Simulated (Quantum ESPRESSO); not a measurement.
# Energy-loss spectra of C at finite momentum, part 2 of 2

What would EELS show for C at finite q?

Quantum ESPRESSO 7.5; DFT, PBE, plane waves with norm-conserving potentials (PseudoDojo), scalar-relativistic, Liouville-Lanczos linear response at finite momentum transfer.

So far. Step 2 (Ground state): There is a gap, 4.18 eV on this mesh (points off the mesh can give less).

### 4. Loss function, TDDFT (continued)

|q| = 0.30 Å⁻¹. The momentum lies along (1.00, 0.00, 0.00); sum at mesh points, not converged in k. Loss function −Im 1/ε(q,E), q = 0.30 Å⁻¹ against energy loss; read off at these points:

energy loss (eV), loss function −Im 1/ε(q,E), q = 0.30 Å⁻¹ and a bar from the least value:
```
        0       0.00 
        1       0.00 
        2       0.00 
        3       0.00 
        4       0.00 
        5       0.00 
        6       0.01 
        7       0.02 
        8       0.03 
        9       0.04 #
       10       0.05 #
       11       0.07 #
       12       0.08 #
       13       0.10 #
       14       0.13 ##
       15       0.16 ##
       16       0.20 ##
       17       0.24 ###
       18       0.30 ####
       19       0.37 #####
       20       0.46 ######
       21       0.57 #######
       22       0.70 #########
       23       0.84 ##########
       24       0.98 ############
       25       1.08 #############
       26       1.16 ##############
       27       1.23 ###############
       28       1.31 ################
       29       1.42 #################
       30       1.57 ###################
       31       1.76 ######################
       32       1.97 ########################
       33       2.18 ###########################
       34       2.36 #############################
       35       2.44 ##############################
       36       2.37 #############################
       37       2.12 ##########################
       38       1.73 #####################
       39       1.34 ################
       40       1.02 ############
```

The loss function −Im 1/ε(q,E), q = 0.30 Å⁻¹ has its highest peak at 35.1 eV.

### 5. Loss function, RPA

The inverse dielectric function at finite momentum is what electrons and inelastic X-rays measure.

Contents of eels.in:

```
&lr_input
  prefix = 'x'
  outdir = './tmp'
  restart = .false.
/
&lr_control
  calculator = 'lanczos'
  itermax = 300
  q1 = 0.12042
  q2 = 0.0
  q3 = 0.0
  approximation = 'RPA_with_CLFE'
  pseudo_hermitian = .true.
/
```

Contents of spectrum.in:

```
&lr_input
  prefix = 'x'
  outdir = './tmp'
  eels = .true.
  itermax0 = 300
  itermax = 20000
  extrapolation = 'osc'
  epsil = 0.02205
  units = 1
  start = 0.0
  end = 40
  increment = 0.08
/
```

Run with:

```
> mpirun -n 4 turbo_eels.x -nk 4 -in eels.in
> turbo_spectrum.x -in spectrum.in
```

Log:

```text
[banner, memory and clock lines left out]

     IMPORTANT: XC functional enforced from input :
     Exchange-correlation= PBE
                           (   1   4   3   4   0   0   0)
     Any further DFT definition will be discarded

     G-vector sticks info

     I. Timrov, N. Vast, R. Gebauer, and S. Baroni,
     Electron energy loss and inelastic x-ray scattering cross sections
     from time-dependent density-functional perturbation theory
     Phys. Rev. B 88, 064301 (2013); ibid. 91, 139901 (2015).

     I. Timrov, N. Vast, R. Gebauer, and S. Baroni,
[...]
Lanczos iteration:    299
     alpha(00000299)=  0.000000
     beta (00000299)= 34.774376
     gamma(00000299)= 34.774376
     z1=       1  0.000000000000000E+00  0.000000000000000E+00

     Lanczos iteration:    300
     alpha(00000300)=  0.000000
     beta (00000300)= 35.163984
     gamma(00000300)= 35.163984
     z1=       1 -0.939620829898173E-03  0.887554915163202E-15
     End of Lanczos iterations

     Finished linear response calculation...

                                        0.00s GPU  (     150 calls)
                                        0.00s GPU  (    8700 calls)

     US routines

     EELS routines
                                        0.00s GPU  (     150 calls)
```

It took 41 s on 4 MPI ranks of Arm Neoverse V2, shared host; peak memory 0.08 GiB.

Numbers from this step:

* f-sum rule violated by: 37.26 %

|q| = 0.30 Å⁻¹. The momentum lies along (1.00, 0.00, 0.00); sum at mesh points, not converged in k. Table of loss function −Im 1/ε(q,E), q = 0.30 Å⁻¹ by energy loss; read off at these points:

energy loss (eV), loss function −Im 1/ε(q,E), q = 0.30 Å⁻¹ and a bar from the least value:
```
      0.0       0.00 
      2.0       0.00 
      4.0       0.00 
      6.0       0.01 
      8.0       0.03 
     10.0       0.05 #
     12.0       0.08 #
     14.0       0.13 ##
     16.0       0.21 ###
     18.0       0.31 ####
     20.0       0.45 ######
     22.0       0.64 #########
     24.0       0.91 ############
     26.0       1.14 ###############
     28.0       1.31 #################
     30.0       1.56 #####################
     32.0       1.89 #########################
     34.0       2.18 #############################
     35.4       2.26 ##############################
     36.0       2.23 ##############################
     38.0       1.80 ########################
     40.0       1.12 ###############
```

The loss function −Im 1/ε(q,E), q = 0.30 Å⁻¹ has its highest peak at 35.4 eV.

### 6. Outcome

```json
{
 "centre of weight of the strongest loss peak in the window (loss function, TDDFT, q = 0.30 per Å)": "34.2 eV"
}
```

What this shows: At q = 0.30 Å⁻¹ the loss function has distinct maxima near 35.1 eV. Heights and fine structure depend on the k-mesh and the broadening typed, and on the length of the Lanczos chain. The window ends at 40 eV, and stronger loss can lie above it. Excitons are missing, and the PBE gap shifts the onset of loss.

[Machine, clock, banner and «Message from routine» lines are left out of the logs.]

[Logs are printed without paths, hosts, clocks, repeated set-up lines and the standing remarks that a program may print on its own settings, such as how far it seeks lower states.]

[Hosts, paths, dates, database ids (printed as entryN), source tags and the programs' standing remarks are cut or masked in the printed files.]
